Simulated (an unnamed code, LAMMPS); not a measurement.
**A ladder of settings on ionic liquid ethylpyridinium formate at 400 K (176 atoms)**

One fixed geometry of ionic liquid ethylpyridinium formate at 400 K (176 atoms) is solved on a ladder of settings. A setting counts as converged where the r.m.s. difference of forces stays under 1 % of the r.m.s. force.

Main program and level: unnamed code; Kohn-Sham DFT, PBE+D4, PAW (set soft_2), plane waves.

**1. The starting structure**

The cell holds 176 atoms: 64 C, 8 N, 88 H and 16 O. Its edges and angles: a = 12.355 Å, b = 12.355 Å, c = 12.355 Å, α = 90.0°, β = 90.0°, γ = 90.0°. 8 ethylpyridinium, 8 formate placed at random, at 1.08 g/cm³; overlaps pushed apart, then 10 ps at 700 K with MMFF94 bonds, angles, torsions, charges and radii (Halgren, J. Comput. Chem. 17, 490 (1996)) in harmonic and 12-6 forms; charges of ions scaled by 0.8. Snapshot after 30 ps at 400 K and fixed volume.

Before any run, some limits are plain. The network of contacts between molecules at the start is that of the classical potential that made the cell, and needn't be the one that DFT or experiment would give. The density was typed from a rule of thumb and may lie off the real one at this temperature. Only the Γ point is sampled, in a cell whose shortest periodic width is 12 Å.

**2. Making the structure**

A classical potential makes the cell.

This step: classical MD, MMFF94 bonds, angles, torsions, charges and radii (Halgren, J. Comput. Chem. 17, 490 (1996)) in harmonic and 12-6 forms; charges of ions scaled by 0.8 (LAMMPS 22 Jul 2025 - Update 4).

The input, in.lmp:

```
# ionic liquid ethylpyridinium formate
units real
atom_style full
boundary p p p
bond_style harmonic
angle_style harmonic
dihedral_style opls
improper_style harmonic
special_bonds lj 0 0 0.5 coul 0 0 0.75
read_data data.lmp
neigh_modify delay 0 every 1 check yes one 4000
comm_modify cutoff 12.0
timestep 0.5
thermo_style custom step time temp pe press density
thermo_modify norm yes
# push overlapping molecules apart
pair_style soft 2.6
pair_coeff * * 0.0
variable a equal ramp(1,60)
fix ad all adapt 1 pair soft a * * v_a
velocity all create 700 351455 mom yes dist gaussian
fix lim all nve/limit 0.03
fix lan all langevin 700 700 50 351456 zero yes
thermo 1000
run 3000 post no
unfix ad
pair_style lj/cut/coul/long 9.0
pair_modify mix arithmetic tail yes
pair_coeff 1 1 0.0678 3.3680   # C
pair_coeff 2 2 0.0721 3.1460   # N
pair_coeff 3 3 0.0678 3.5860   # C
pair_coeff 4 4 0.0216 2.5400   # H
pair_coeff 5 5 0.0763 3.0960   # O
pair_coeff 6 6 0.0678 3.4070   # C
# [... 18 lines left out ...]
compute msd all msd com yes
thermo 7500
fix md all nvt temp 400 400 100
run 30000 post no
print "== T400: mean square displacement over the hold $(c_msd[4]:%.2f) A^2"
unfix md
uncompute msd
write_dump all custom T400.dump id type xs ys zs modify sort id
```

Command:

```bash
lmp -in in.lmp -log none -nocite
```

Numbers of over 12 decimals in the logs are rounded to 6 here.

What it wrote:

```text
LAMMPS (22 Jul 2025 - Update 4)
Reading data file ...
  orthogonal box = (0 0 0) to (12.35495 12.35495 12.35495)
  176 atoms
  orthogonal box = (0 0 0) to (12.35495 12.35495 12.35495)
  168 bonds
  264 angles
  264 dihedrals
  56 impropers
   Step          Time           Temp          PotEng         Press         Density
         0   0              700            0.17408832    -7988.58        1.0789988
      1000   500            563.26259      1.7736531      14220.798      1.0789988
      2000   1000           626.18082      1.7779706      24979.569      1.0789988
      3000   1500           585.96322      1.7392205      16084.26       1.0789988
[... 29 lines left out ...]
Loop for 10000 steps with 176 atoms
   Step          Time           Temp          PotEng         Press         Density
[... 4 lines left out ...]
Loop for 5000 steps with 176 atoms
   Step          Time           Temp          PotEng         Press         Density
[... 2 lines left out ...]
     30000   29000          391.97032     -1.7275656     -4498.7953      1.0789988
     37500   36500          384.05701     -1.9081772      1865.6771      1.0789988
     45000   44000          424.35098     -1.8493889      11761.574      1.0789988
     47000   46000          396.41008     -1.7840261      3743.322       1.0789988
Loop for 30000 steps with 176 atoms
== T400: mean square displacement over the hold 7.71 A^2
```

The input also reads data.lmp (atoms, bonds and types; not printed here).

**3. Plane-wave single point**

The first run fixes the reference, at a cutoff of 420 eV.

The input, input.yaml:

```yaml
crystal:
  lattice:
    - [12.35495, 0.0, 0.0]
    - [0.0, 12.35495, 0.0]
    - [0.0, 0.0, 12.35495]
  atoms:
    - { symbol: C, position: [0.11885, 0.99825, 0.71647] }
    - { symbol: C, position: [0.1862, 0.09871, 0.74416] }
    - { symbol: "N", position: [0.28587, 0.09696, 0.67579] }
    - { symbol: C, position: [0.36717, 0.0245, 0.70124] }
    - { symbol: C, position: [0.45, 0.01359, 0.63072] }
    - { symbol: C, position: [0.44598, 0.07226, 0.53604] }
    - { symbol: C, position: [0.36673, 0.14012, 0.50001] }
    - { symbol: C, position: [0.28687, 0.15192, 0.58254] }
    - { symbol: H, position: [0.03434, 0.01599, 0.72409] }
    - { symbol: H, position: [0.14462, 0.96197, 0.64362] }
    - { symbol: H, position: [0.13241, 0.93251, 0.77455] }
    - { symbol: H, position: [0.14224, 0.17615, 0.73184] }
    - { symbol: H, position: [0.20615, 0.11843, 0.82943] }
    - { symbol: H, position: [0.36202, 0.96379, 0.76908] }
    - { symbol: H, position: [0.51204, 0.95336, 0.65175] }
    - { symbol: H, position: [0.5056, 0.06379, 0.47806] }
    - { symbol: H, position: [0.368, 0.18032, 0.41816] }
    - { symbol: H, position: [0.21916, 0.19861, 0.57089] }
    - { symbol: C, position: [0.50544, 0.58836, 0.97462] }
    - { symbol: C, position: [0.40725, 0.51521, 0.96912] }
    - { symbol: "N", position: [0.31598, 0.56976, 0.02023] }
    - { symbol: C, position: [0.22708, 0.60722, 0.97161] }
    - { symbol: C, position: [0.14418, 0.66211, 0.02305] }
    - { symbol: C, position: [0.14936, 0.66227, 0.13484] }
    - { symbol: C, position: [0.23657, 0.61967, 0.18652] }
    - { symbol: C, position: [0.32076, 0.58272, 0.12614] }
    - { symbol: H, position: [0.53538, 0.59307, 0.06007] }
    - { symbol: H, position: [0.56764, 0.54512, 0.92344] }
    - { symbol: H, position: [0.48871, 0.67735, 0.95023] }
    - { symbol: H, position: [0.3693, 0.48611, 0.89366] }
    - { symbol: H, position: [0.42715, 0.44048, 0.00809] }
    - { symbol: H, position: [0.23785, 0.61163, 0.88778] }
    [... 138 atom lines left out ...]
    - { symbol: O, position: [0.422, 0.10258, 0.92182] }
    - { symbol: H, position: [0.46759, 0.24723, 0.99015] }
    - { symbol: O, position: [0.51552, 0.38803, 0.20099] }
    - { symbol: C, position: [0.49901, 0.28884, 0.22037] }
    - { symbol: O, position: [0.412, 0.23503, 0.22052] }
    - { symbol: H, position: [0.57626, 0.23544, 0.23041] }
kpoints:
  mp_grid: { grid: [1, 1, 1] }
hamiltonian:
  xc: pbe
  dispersion: d4
scf:
  occupations: { method: gaussian, width: 0.05 }
output:
  forces: true
  stress: true
  populations: true
  dos:
    method: { smearing: { sigma: 0.1 } }
    de: 0.1
    projected: { site_lists: { C: [C], H: [H], "N": ["N"], O: [O] } }
  eigenvalues: true
  write_density: true
  write_potential: true
  volumetric_format: npy
```

Command:

```bash
dft run input.yaml --threads 8 --pin off --max-ram 15872MiB --backend cpu --events-out ev --progress --plain --runs-dir out
```

What it wrote:

```text
Engine: dft, x86_64-unknown-linux-gnu
Pseudopotentials: kind: paw
Pseudopotential: C, paw, valence charge 4, recommended cutoff 420 eV (normal), C.paw
Pseudopotential: N, paw, valence charge 5, recommended cutoff 420 eV (normal), N.paw
Pseudopotential: H, paw, valence charge 1, recommended cutoff 420 eV (normal), H.paw
Pseudopotential: O, paw, valence charge 6, recommended cutoff 420 eV (normal), O.paw
[... 5 lines on functional and potentials left out ...]
Crystal: 176 atoms, lattice volume = 1885.919 Å³
Basis set: ecut = 420 eV, 37073 PW (Γ), exchange–correlation on 180×180×180 points (8 copies of the dense FFT grid, shifted against one another)
Bands: 416, of which v1, the nominal top of the filled ones, is band 240 counted from 1 (239 counted from 0)
Symmetry: 1 space group operations
Space group: P1 (ITA 1), of the structure as read, at distance tolerance 1.2e-4 Å
k-points: 1
[... 9 lines on functional and potentials left out ...]
Initial density: superposition of atomic densities (neutral atoms: chi_scale 0, normalization atom), corrected by the library's trained network
Initial wavefunctions: pseudopotential atomic-orbital guess
Functional: x = pbe(κ = 0.804, μ = 0.219515), c = pbe(β = 0.066725)
SCF iter   1: F=—  HF=-29608.524951 eV  |F-HF|=—  |Δ(HF+E_count)|=         —  Δρ=7.82e-3  dr2=2.76e0  ethr=1.77e-3  ⟨swp⟩=5.0  Hψ=1692  notcnv=0  defer=153
preconditioner: auto → Resta (q_TF=auto, 2.172 Å⁻¹)  ε∞=2.4  [insulator: Δε(μ)=2.142 eV  Ē_g=15.629 eV  σ=0.050 eV  W_gap=1.00  n_scr=340 (ndim 8)  ℏωp=18.7 eV  f_vac=0.219  D(μ)=0.00/eV (n_scr^D=0)  ε∞_Penn≈2.4]
SCF iter   2: F=—  HF=-29607.749415 eV  |F-HF|=—  |Δ(HF+E_count)|=   7.76e-1  Δρ=4.16e-3  dr2=4.80e-1  ethr=5.74e-4  ⟨swp⟩=2.0  Hψ=547  notcnv=0  defer=168
SCF iter   3: F=—  HF=-29607.619652 eV  |F-HF|=—  |Δ(HF+E_count)|=   1.30e-1  Δρ=2.13e-3  dr2=1.44e-1  ethr=1.00e-4  ⟨swp⟩=2.0  Hψ=488  notcnv=0  defer=168
SCF iter   4: F=—  HF=-29607.582926 eV  |F-HF|=—  |Δ(HF+E_count)|=   3.67e-2  Δρ=1.21e-3  dr2=3.00e-2  ethr=2.99e-5  ⟨swp⟩=2.0  Hψ=707  notcnv=0  defer=168
SCF iter   5: F=—  HF=-29607.579322 eV  |F-HF|=—  |Δ(HF+E_count)|=   3.60e-3  Δρ=6.65e-4  dr2=8.07e-3  ethr=6.25e-6  ⟨swp⟩=3.0  Hψ=481  notcnv=0  defer=168
SCF iter   6: F=—  HF=-29607.578465 eV  |F-HF|=—  |Δ(HF+E_count)|=   8.57e-4  Δρ=2.09e-4  dr2=7.31e-4  ethr=1.68e-6  ⟨swp⟩=3.0  Hψ=479  notcnv=0  defer=168
SCF iter   7: F=—  HF=-29607.578739 eV  |F-HF|=—  |Δ(HF+E_count)|=   2.74e-4  Δρ=8.21e-5  dr2=1.41e-4  ethr=1.52e-7  ⟨swp⟩=2.0  Hψ=477  notcnv=0  defer=168
SCF iter   8: F=—  HF=-29607.578771 eV  |F-HF|=—  |Δ(HF+E_count)|=   3.22e-5  Δρ=2.93e-5  dr2=1.52e-5  ethr=2.94e-8  ⟨swp⟩=2.0  Hψ=477  notcnv=0  defer=168
SCF iter   9: F=—  HF=-29607.581765 eV  |F-HF|=—  |Δ(HF+E_count)|=   2.99e-3  Δρ=2.04e-5  dr2=7.19e-6  ethr=3.17e-9  ⟨swp⟩=3.0  Hψ=491  notcnv=0  defer=168
SCF iter  10: F=—  HF=-29607.581765 eV  |F-HF|=—  |Δ(HF+E_count)|=   2.41e-7  Δρ=5.47e-6  dr2=5.01e-7  ethr=1.50e-9  ⟨swp⟩=3.0  Hψ=485  notcnv=0  defer=168
SCF iter  11: F=—  HF=-29607.581765 eV  |F-HF|=—  |Δ(HF+E_count)|=   3.38e-7  Δρ=2.39e-6  dr2=1.02e-7  ethr=2.08e-11  ⟨swp⟩=22.0  Hψ=3889  notcnv=0
SCF iter  12: F=-29607.581766 eV  HF=-29607.581766 eV  |F-HF|=2.46e-9  |Δ(HF+E_count)|=   4.53e-8  Δρ=1.03e-6  dr2=1.73e-8  ethr=2.08e-11  ⟨swp⟩=8.0  Hψ=1930  notcnv=0
SCF 1 converged in 12 iterations: F = -29607.581766 eV  dr2 = 1.73e-8
  greatest PAW one-centre occupation: 0.874 electrons in one spin orbital (limit 2), on the O atom at site 166 (counted from 0), in its partial waves of l = 0
WARN: The input density's exchange-correlation potential varies sharply where the density is thin. Do not read a vacuum level from v_tot or v_xc, or from such a field of the output density. On a cell that repeats whose density bears no net charge and no dipole along the vacuum's axis use v_es (v_loc + v_h of the components); [...]
SCF converged after 12 iterations
Free energy (F): -29607.581766 eV
Harris-Foulkes:  -29607.581766 eV  (|F-HF|=2.46e-9)
Internal energy: -29607.581766 eV  (E = F + TS)
E sigma→0 (E₀):  -29607.581766 eV
Fermi energy:    1.170755 eV
--- Per-component energies (eV) ---
  E_band       = -3735.289228
  E_kinetic    = 10873.287767
  E_local      = -34197.408150  (includes V_loc(G=0)·N_el)
  E_nonlocal   = 3048.821321
  E_hartree    = 12334.255892
  E_xc         = -5494.716459
  E_vxc        = -6896.581667  (∫ρ·V_xc dr)
  E_paw        = -9964.069909  (= ΣΔE_a)
  E_vpaw       = -1231.842184  (= ΣTr[D̂ρ^β])
  E_aug_tail   = -0.078852  (compensation charges beyond the density's cutoff)
  E_ewald      = -6198.084040
  E_disp       = -9.589336  (pairwise vdW)
  E_smearing   = -0.000000  (= −TS)
  E_closure    = 0.000000  (closes the sum)
  Σ components = -29607.581766   (vs F -29607.581766, Δ=0.00e0)
--- Forces (eV/Å), atoms counted from 1 ---
  atom   1  C      0.52392362     0.05544925     2.34666345
  atom   2  C     -0.15412104     1.08594994     0.15098333
  atom   3  N      0.50940359    -0.83271618     0.82996220
  atom   4  C     -1.27438518    -0.56824512     1.39197325
  atom   5  C      0.58284154    -0.31081855     0.02560769
  atom   6  C      0.90309242    -0.17667701    -0.96014225
  atom   7  C     -1.72015685     0.58214723     1.97440450
  atom   8  C      1.41222212    -0.43537391    -1.30160272
  atom   9  H     -0.81627215     0.16435571    -0.50868203
  atom  10  H     -0.06808373    -0.09413435    -1.58018069
  atom  11  H      0.21836404     0.06747481     0.33373427
  atom  12  H      0.08433270    -0.39785608    -1.03049991
  atom  13  H      0.56367578    -1.20308747    -0.13269528
  atom  14  H     -0.52372270     1.26959632    -0.54815813
[...]
atom 175  O      0.04732760     0.27826534     0.53227813
  atom 176  H     -0.39930050     0.48314711     0.17124381
  max |Σ_I F_I| component: 7.06e-6 eV/Å
--- Stress (GPa, compression-positive) ---
        2.737813      -0.700219       0.022563
       -0.700219      -0.614961      -0.021973
        0.022562      -0.021973       2.214948
  P = ⅓ Tr σ = 1.4459 GPa (14.459 kbar)
--- Band table (eV) ---
  k-point 0: bands = ["-21.1417", "-21.0600", "-21.0346", "-21.0016", [... 400 levels ...], "10.9420", "10.9760", "10.9974", "11.0396", "11.0657", "11.1168", "11.1623", "11.1910", "11.2205", "11.2389", "11.2846", "11.2930"]
--- Löwdin populations: 176 sites ---
  site symbol       q [e]
     0      C      4.4769
     1      C      4.1659
     2      N      4.8958
[...]
175      H      0.9834
  spilling = 0.014079 (of n_electrons = 480.000000)
```

The job ended after 12 s (8 threads of Intel Xeon 6975P-C (Granite Rapids), shared host; peak memory 2.6 GiB; 87 s of CPU time).

Reading the cycles: dr2 is the Hartree energy of the density residual (eV), the measure of convergence; HF is the Harris–Foulkes estimate of the energy, which meets the free energy F at convergence.

The program notes that the exchange-correlation potential is rough where the density is thin.

Read from the output:

```yaml
free_energy: -29607.5818 eV
free_energy_per_atom: -168.2249 eV/atom
scf_cycles: 12
pressure: 1.446 GPa
r_m_s_force_component: 1.005 eV/Å
longest_force: 5.349 eV/Å
fermi_energy: 1.171 eV
spacing_of_highest_filled_and_lowest_empty_level: 1.071 eV
spilling_of_the_projection: 0.01408
```

The r.m.s. force component of 1.0 eV/Å and the pressure of 1.4 GPa set the scale for the differences below.

**4. Own harder PAW set (930 eV)**

The potentials are swapped, which tests an error that a higher cutoff doesn't remove. Both sets freeze the same number of core electrons. Besides, the cutoff goes from 420 to 930 eV.

This step: Kohn-Sham DFT, PBE+D4, PAW (dft set), plane waves (unnamed code).

input.yaml: that of step 3 with these lines changed.

```diff
@@ -12,2 +12,3 @@
   dispersion: d4
+  pseudopotentials: { kind: paw, source: dft }
 scf:
@@ -23,4 +24 @@
   eigenvalues: true
-  write_density: true
-  write_potential: true
-  volumetric_format: npy
```

What it wrote:

```text
[...]
Crystal: 176 atoms, lattice volume = 1885.919 Å³
Basis set: ecut = 930 eV, 121409 PW (Γ), exchange–correlation on 288×288×288 points (8 copies of the dense FFT grid, shifted against one another)
Bands: 416, of which v1, the nominal top of the filled ones, is band 240 counted from 1 (239 counted from 0)
Symmetry: 1 space group operations
[...]
k-points: 1
[...]
SCF iter   1: F=—  HF=-29701.242203 eV  |F-HF|=—  |Δ(HF+E_count)|=         —  Δρ=1.18e-1  dr2=2.61e2  ethr=3.10e-3  ⟨swp⟩=6.0  Hψ=2170  notcnv=0  defer=77
[...]
SCF iter  13: F=—  HF=-29608.006405 eV  |F-HF|=—  |Δ(HF+E_count)|=   5.70e-8  Δρ=2.37e-6  dr2=1.14e-7  ethr=1.62e-10  ⟨swp⟩=2.0  Hψ=487  notcnv=0  defer=168
SCF iter  14: F=-29608.006405 eV  HF=-29608.006405 eV  |F-HF|=1.80e-9  |Δ(HF+E_count)|=   5.70e-9  Δρ=9.46e-7  dr2=1.65e-8  ethr=2.08e-11  ⟨swp⟩=20.0  Hψ=3431  notcnv=0
SCF 1 converged in 14 iterations: F = -29608.006405 eV  dr2 = 1.65e-8
[...]
SCF converged after 14 iterations
Free energy (F): -29608.006405 eV
[...]
Internal energy: -29608.006405 eV  (E = F + TS)
E sigma→0 (E₀):  -29608.006405 eV
Fermi energy:    1.176266 eV
[...]
Σ components = -29608.006405   (vs F -29608.006405, Δ=0.00e0)
--- Forces (eV/Å), atoms counted from 1 ---
  atom   1  C      0.51903009     0.05077562     2.34208175
  atom   2  C     -0.15429442     1.09063766     0.15528124
  atom   3  N      0.50534060    -0.83194726     0.83171938
  atom   4  C     -1.26707701    -0.57770462     1.39725700
[...]
atom 176  H     -0.40576033     0.48771020     0.17085290
  max |Σ_I F_I| component: 3.33e-5 eV/Å
--- Stress (GPa, compression-positive) ---
        2.721092      -0.698150       0.022762
       -0.698150      -0.629853      -0.023855
        0.022762      -0.023855       2.199732
  P = ⅓ Tr σ = 1.4303 GPa (14.303 kbar)
--- Band table (eV) ---
[...]
--- Löwdin populations: 176 sites ---
  site symbol       q [e]
     0      C      4.4572
     1      C      4.1405
     2      N      4.9502
[...]
175      H      0.9881
  spilling = 0.014204 (of n_electrons = 480.000000)
```

It took 37 s on 8 threads; peak memory 8 GiB; 4.6 min of CPU time.

Keys that differ from the reference: hamiltonian.pseudopotentials.kind = "paw" and hamiltonian.pseudopotentials.source = "dft".

Forces differ from the reference by 5.5 meV/Å r.m.s., 0.55 % of their size. It took 37 s and 14 cycles; the reference's time can't be set against it, since the two runs asked for unlike analyses.

(Part 1 of 3 ends here.)

[Logs are printed without paths, hosts, clocks, repeated set-up lines and the standing remarks that a program may print on its own settings, such as how far it seeks lower states.]

[Hosts, paths, dates, database ids (printed as entryN), source tags and the programs' standing remarks are cut or masked in the printed files.]

[The MMFF94 radii named for the starting cell were scaled by 0.96; in molecules described by MMFF94, hydrogen bound to N, O or S took a small fixed 12-6 site in their place.]
